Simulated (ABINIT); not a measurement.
## A GW chain in ABINIT: YOF (P4/nmm)

Wanted: ground state, empty states, screening and self-energy for YOF (P4/nmm).

Calculated with ABINIT 10.8.3; LDA and many-body steps on it, plane waves.

**1. Starting point**

Symmetry: P4/nmm, No. 129, tetragonal system. Conventional cell: a = 3.832 Å, b = 3.832 Å, c = 5.447 Å, α = 90.00°, β = 90.00°, γ = 90.00°. Nearest to Y lie 4 O at 2.24 Å and 4 F at 2.48 Å. O has 4 Y at 2.24 Å nearest. Nearest to F lie 4 Y at 2.48 Å. Farther neighbours and most contacts between anions are not listed.

The cell and positions are those that the Materials Project relaxed with its own functionals (PBE, PBE+U or r2SCAN), kept fixed.

**2. Ground state**

This step: ABINIT 10.8.3; DFT, LDA, plane waves, norm-conserving pseudopotentials.

The ground-state density comes first.

run.abi

```
acell 3*1.0 Angstrom
rprim 
  3.832268950000 0.000000000000 0.000000000000
  0.000000000000 3.832268950000 0.000000000000
  0.000000000000 0.000000000000 5.446658780000
ntypat 3
znucl 39 8 9
natom 6
typat 1 1 2 2 3 3
xred 
  0.500000000000 0.000000000000 0.711475520000
  0.000000000000 0.500000000000 0.288524480000
  0.000000000000 0.000000000000 0.500000000000
  0.500000000000 0.500000000000 0.500000000000
  0.500000000000 0.500000000000 0.000000000000
  0.000000000000 0.000000000000 0.000000000000
pp_dirpath "pseudos"
pseudos "Y.upf, O.upf, F.upf"
ecut 36
ngkpt 6 6 4
nshiftk 1
shiftk 0 0 0
kptopt 1
chksymbreak 0
nband 31
occopt 1
tolvrs 1e-10
nstep 60
prtwf 0
optforces 0
optstress 0
indata_prefix "in"
outdata_prefix "out"
tmpdata_prefix "tmp"
```

On the command line:

```
$ OMP_NUM_THREADS=1 mpirun -n 4 abinit run.abi > log
```

Numbers of over 12 decimals in the logs are rounded to 6 here.

Output:

```text
.Version 10.8.3 of ABINIT. v10.8.2 released Aug 2026.

 Symmetries : space group P4/n m m (#129); Bravais tP (primitive tetrag.)
================================================================================
 Values of the parameters that define the memory need of the present run
     intxc =       0    ionmov =       0      iscf =       7    lmnmax =       6
     lnmax =       6     mgfft =      60  mpssoang =       3    mqgrid =    3001
     natom =       6  nloc_mem =       1    nspden =       1   nspinor =       1
    nsppol =       1      nsym =      16    n1xccc =    2501    ntypat =       3
    occopt =       1   xclevel =       1
-    mband =          31        mffmem =           1         mkmem =           8
       mpw =        5592          nfft =       96000          nkpt =          30
================================================================================
  Rough estimation (10% accuracy) of disk space for files :
================================================================================

--------------------------------------------------------------------------------
------------- Echo of variables that govern the present computation ------------
--------------------------------------------------------------------------------
 -outvars: echo values of preprocessed input variables --------
            acell      1.8897261259E+00  1.8897261259E+00  1.8897261259E+00 Bohr

      chksymbreak           0
             ecut      3.60000000E+01 Hartree
-          fftalg         312

              ixc       -1012
              kpt      0.00000000E+00  0.00000000E+00  0.00000000E+00
                       1.66666667E-01  0.00000000E+00  0.00000000E+00
                       3.33333333E-01  0.00000000E+00  0.00000000E+00
                       5.00000000E-01  0.00000000E+00  0.00000000E+00
                       1.66666667E-01  1.66666667E-01  0.00000000E+00
                       3.33333333E-01  1.66666667E-01  0.00000000E+00
                       5.00000000E-01  1.66666667E-01  0.00000000E+00
                       3.33333333E-01  3.33333333E-01  0.00000000E+00
                       5.00000000E-01  3.33333333E-01  0.00000000E+00
   [... 19 further rows ...]
                       5.00000000E-01  3.33333333E-01  5.00000000E-01
                       5.00000000E-01  5.00000000E-01  5.00000000E-01
         kptrlatt        6    0    0      0    6    0      0    0    4
          kptrlen      4.11707736E+01
P           mkmem           8
            natom           6
            nband          31
            ngfft          40      40      60
             nkpt          30
            nstep          60
             nsym          16
           ntypat           3
              occ      2.000000  2.000000  2.000000  2.000000  2.000000  2.000000
                       2.000000  2.000000  2.000000  2.000000  2.000000  2.000000
                       2.000000  2.000000  2.000000  2.000000  2.000000  2.000000
                       2.000000  2.000000  2.000000  2.000000  2.000000  2.000000
                       0.000000  0.000000  0.000000  0.000000  0.000000  0.000000
                       0.000000
        optforces           0
        optstress           0
            prtwf           0
            rprim      3.8322689500E+00  0.0000000000E+00  0.0000000000E+00
[...]
spgroup         129

           tolvrs      1.00000000E-10

             xred      5.0000000000E-01  0.0000000000E+00  7.1147552000E-01
[...]
znucl       39.00000    8.00000    9.00000

================================================================================

 chkinp: Checking input parameters for consistency.

================================================================================
== DATASET  1 ==================================================================
-   mpi_nproc: 4, omp_nthreads: 1 (-1 if OMP is not activated)

--- !DatasetInfo
iteration_state: {dtset: 1, }
dimensions: {natom: 6, nkpt: 30, mband: 31, nsppol: 1, nspinor: 1, nspden: 1, mpw: 5592, }
cutoff_energies: {ecut:  36.0, pawecutdg:  -1.0, }
electrons: {nelect:   4.80000000E+01, charge:   0.00000000E+00, occopt:   1.00000000E+00, tsmear:   1.00000000E-02, }

 Real(R)+Recip(G) space primitive vectors, cartesian coordinates (Bohr,Bohr^-1):
 R(1)=  7.2419388  0.0000000  0.0000000  G(1)=  0.1380846  0.0000000  0.0000000
 R(2)=  0.0000000  7.2419388  0.0000000  G(2)=  0.0000000  0.1380846  0.0000000
 R(3)=  0.0000000  0.0000000 10.2926934  G(3)=  0.0000000  0.0000000  0.0971563
 Unit cell volume ucvol=  5.3980727E+02 bohr^3
 Angles (23,13,12)=  9.00000000E+01  9.00000000E+01  9.00000000E+01 degrees

 getcut: wavevector=  0.0000  0.0000  0.0000  ngfft=  40  40  60
         ecut(hartree)=     36.000   => boxcut(ratio)=   2.04498

--- Pseudopotential description ------------------------------------------------
- Y Generated using ONCVPSP code by D. R. Hamann
- 39.00000  11.00000  180309                  znucl, zion, pspdat
12 -1012 2 -1 1724                            pspcod,pspxc,lmax,lloc,mmax
     nproj     2     2     2
  pspatm : epsatm=   18.49213021
         --- l  ekb(1:nproj) -->
[...]
pspatm: atomic psp has been read  and splines computed

- O Generated using ONCVPSP code by D. R. Hamann
-  8.00000   6.00000  201201                  znucl, zion, pspdat
12 -1012 2 -1 926                             pspcod,pspxc,lmax,lloc,mmax
     nproj     2     2     1
  pspatm : epsatm=    6.27558587
         --- l  ekb(1:nproj) -->
[...]
2   -1.033686
 pspatm: atomic psp has been read  and splines computed

- F Generated using ONCVPSP code by D. R. Hamann
-  9.00000   7.00000  201202                  znucl, zion, pspdat
12 -1012 2 -1 824                             pspcod,pspxc,lmax,lloc,mmax
     nproj     2     2     1
  pspatm : epsatm=    4.94580260
         --- l  ekb(1:nproj) -->
[...]
2   -2.364936
 pspatm: atomic psp has been read  and splines computed

   2.85249779E+03                                ecore*ucvol(ha*bohr**3)
--------------------------------------------------------------------------------

_setup2: Arith. and geom. avg. npw (full set) are    5568.799    5568.787

================================================================================

--- !BeginCycle
iteration_state: {dtset: 1, }
solver: {iscf: 7, nstep: 60, nline: 4, wfoptalg: 0, }
tolerances: {tolvrs: 1.00E-10, }

     iter   Etot(hartree)      deltaE(h)  residm     vres2
 ETOT  1  -163.90696268486    -1.639E+02 1.603E-01 1.900E+03
 ETOT  2  -163.68400475631     2.230E-01 3.000E-02 2.086E+03
 ETOT  3  -164.40417480477    -7.202E-01 7.559E-03 1.781E+02
 ETOT  4  -164.42903464915    -2.486E-02 3.657E-03 1.783E+01
 ETOT  5  -164.43081782392    -1.783E-03 1.183E-03 4.558E+00
 ETOT  6  -164.43203386183    -1.216E-03 8.724E-04 2.900E-01
 ETOT  7  -164.43205147268    -1.761E-05 4.830E-04 1.043E-03
 ETOT  8  -164.43205185232    -3.796E-07 3.274E-04 3.703E-04
 ETOT  9  -164.43205195473    -1.024E-07 3.405E-04 2.485E-06
 ETOT 10  -164.43205195542    -6.908E-10 2.232E-04 5.009E-07
 ETOT 11  -164.43205195547    -4.897E-11 2.088E-04 1.416E-08
 ETOT 12  -164.43205195547    -1.648E-12 1.351E-04 2.984E-10
 ETOT 13  -164.43205195547    -4.917E-12 1.181E-04 2.321E-11

 At SCF step   13       vres2   =  2.32E-11 < tolvrs=  1.00E-10 =>converged.

--- !ResultsGS
iteration_state: {dtset: 1, }
comment   : Summary of ground state results
lattice_vectors:
- [  7.2419388,   0.0000000,   0.0000000, ]
- [  0.0000000,   7.2419388,   0.0000000, ]
- [  0.0000000,   0.0000000,  10.2926934, ]
lattice_lengths: [   7.24194,    7.24194,   10.29269, ]
lattice_angles: [ 90.000,  90.000,  90.000, ] # degrees, (23, 13, 12)
lattice_volume:   5.3980727E+02
convergence: {deltae: -4.917E-12, res2:  2.321E-11, residm:  1.181E-04, diffor:  0.000E+00, }
etotal    :  -1.64432052E+02
entropy   :   0.00000000E+00
fermie    :   1.85536880E-01
cartesian_stress_tensor: null
pressure_GPa: null
xred      :
- [  5.0000E-01,   0.0000E+00,   7.1148E-01,  Y]
- [  0.0000E+00,   5.0000E-01,   2.8852E-01,  Y]
- [  0.0000E+00,   0.0000E+00,   5.0000E-01,  O]
- [  5.0000E-01,   5.0000E-01,   5.0000E-01,  O]
- [  5.0000E-01,   5.0000E-01,   0.0000E+00,  F]
- [  0.0000E+00,   0.0000E+00,   0.0000E+00,  F]
cartesian_forces: null
force_length_stats: {min: null, max: null, mean: null, }

 Integrated electronic density in atomic spheres:
 ------------------------------------------------
 Atom  Sphere_radius  Integrated_density
[...]
================================================================================

 ----iterations are completed or convergence reached----

 Mean square residual over all n,k,spin=   34.452E-08; max=  11.809E-05
 reduced coordinates (array xred) for    6 atoms
[...]
0.000000000000      0.500000000000      0.288524480000
       0.000000000000      0.000000000000      0.500000000000
       0.500000000000      0.500000000000      0.500000000000
       0.500000000000      0.500000000000      0.000000000000
       0.000000000000      0.000000000000      0.000000000000
 rms dE/dt=  0.0000E+00; max dE/dt=  0.0000E+00; dE/dt below (all hartree)
    1       0.000000000000      0.000000000000      0.000000000000
    2       0.000000000000      0.000000000000      0.000000000000
    3       0.000000000000      0.000000000000      0.000000000000
    4       0.000000000000      0.000000000000      0.000000000000
    5       0.000000000000      0.000000000000      0.000000000000
    6       0.000000000000      0.000000000000      0.000000000000

 cartesian coordinates (angstrom) at end:
    1      1.916134     0.000000     3.875164
    2      0.000000     1.916134     1.571494
    3      0.000000     0.000000     2.723329
    4      1.916134     1.916134     2.723329
    5      1.916134     1.916134     0.000000
    6      0.000000     0.000000     0.000000
 length scales=  1.889726125908  1.889726125908  1.889726125908 bohr
              =  1.000000000000  1.000000000000  1.000000000000 angstroms
 prteigrs : about to open file out_EIG
 Fermi (or HOMO) energy (hartree) =   0.18554   Average Vxc (hartree)=  -0.41194
 Eigenvalues (hartree) for nkpt=  30  k points:
 kpt#   1, nband= 31, wtk=  0.00694, kpt=  0.0000  0.0000  0.0000 (reduced coord)
  -1.27308   -1.26988   -0.64094   -0.60299   -0.55012   -0.54310   -0.54310   -0.53561
  -0.53384   -0.53384   -0.36601   -0.35683    0.00037    0.00949    0.00949    0.02035
   0.07736    0.07736    0.09804    0.09804    0.12979    0.15030    0.17755    0.17755
   0.36398    0.39001    0.39395    0.41035    0.45893    0.46202    0.51569
 prteigrs : prtvol=0 or 1, do not print more k-points.

--- !EnergyTerms
iteration_state     : {dtset: 1, }
comment             : Components of total free energy in Hartree
kinetic             :  7.76012356807550E+01
hartree             :  3.40068359974321E+01
xc                  : -3.50959993962291E+01
Ewald energy        : -1.23087931473222E+02
psp_core            :  5.28428929462011E+00
local_psp           : -1.20825847459044E+02
non_local_psp       : -2.31463459978582E+00
total_energy        : -1.64432051955474E+02
total_energy_eV     : -4.47442407697961E+03
band_energy         : -1.34316666132296E+01

== END DATASET(S) ==============================================================
================================================================================

 -outvars: echo values of variables after computation  --------
           etotal     -1.6443205196E+02
            nband          31
             nkpt          30
          spgroup         129
 [... the other variables as echoed above ...]

 Calculation completed.
```

It took 55 s on 4 MPI ranks of Arm Neoverse V2, shared host; peak memory 0.39 GiB.

This step gave:

| Quantity | Value |
| --- | --- |
| total energy | -4474.4241 eV |
| gap | 4.856 eV |
| k of the valence top | 0.1667, 0.1667, 0.5 |
| k of the conduction bottom | 0, 0, 0 |
| least direct gap | 5.073 eV |

The gap is indirect, with the least direct gap 0.22 eV higher.

[end of part 1 of 3]

[Paths, hosts, dates, memory and timing lines, banners, echoed tables and standing remarks are left out of the program output.]

[Logs are printed without paths, hosts, clocks, repeated set-up lines and the standing remarks that a program may print on its own settings, such as how far it seeks lower states.]

[Runs of the session that timed out or met a known fault of the program may be left out.]

[Hosts, paths, dates, database ids (printed as entryN), source tags and the programs' standing remarks are cut or masked in the printed files.]

[G0W0 gaps are taken among the corrected bands and points alone; a level outside them can change the order at an edge.]

[Where the unnamed code stands beside ABINIT at settings called matched, ABINIT's density can come from a denser mesh and the files from another edition; pairs whose starting gaps differed by over 0.03 eV were left out, so agreement reads better than it is.]
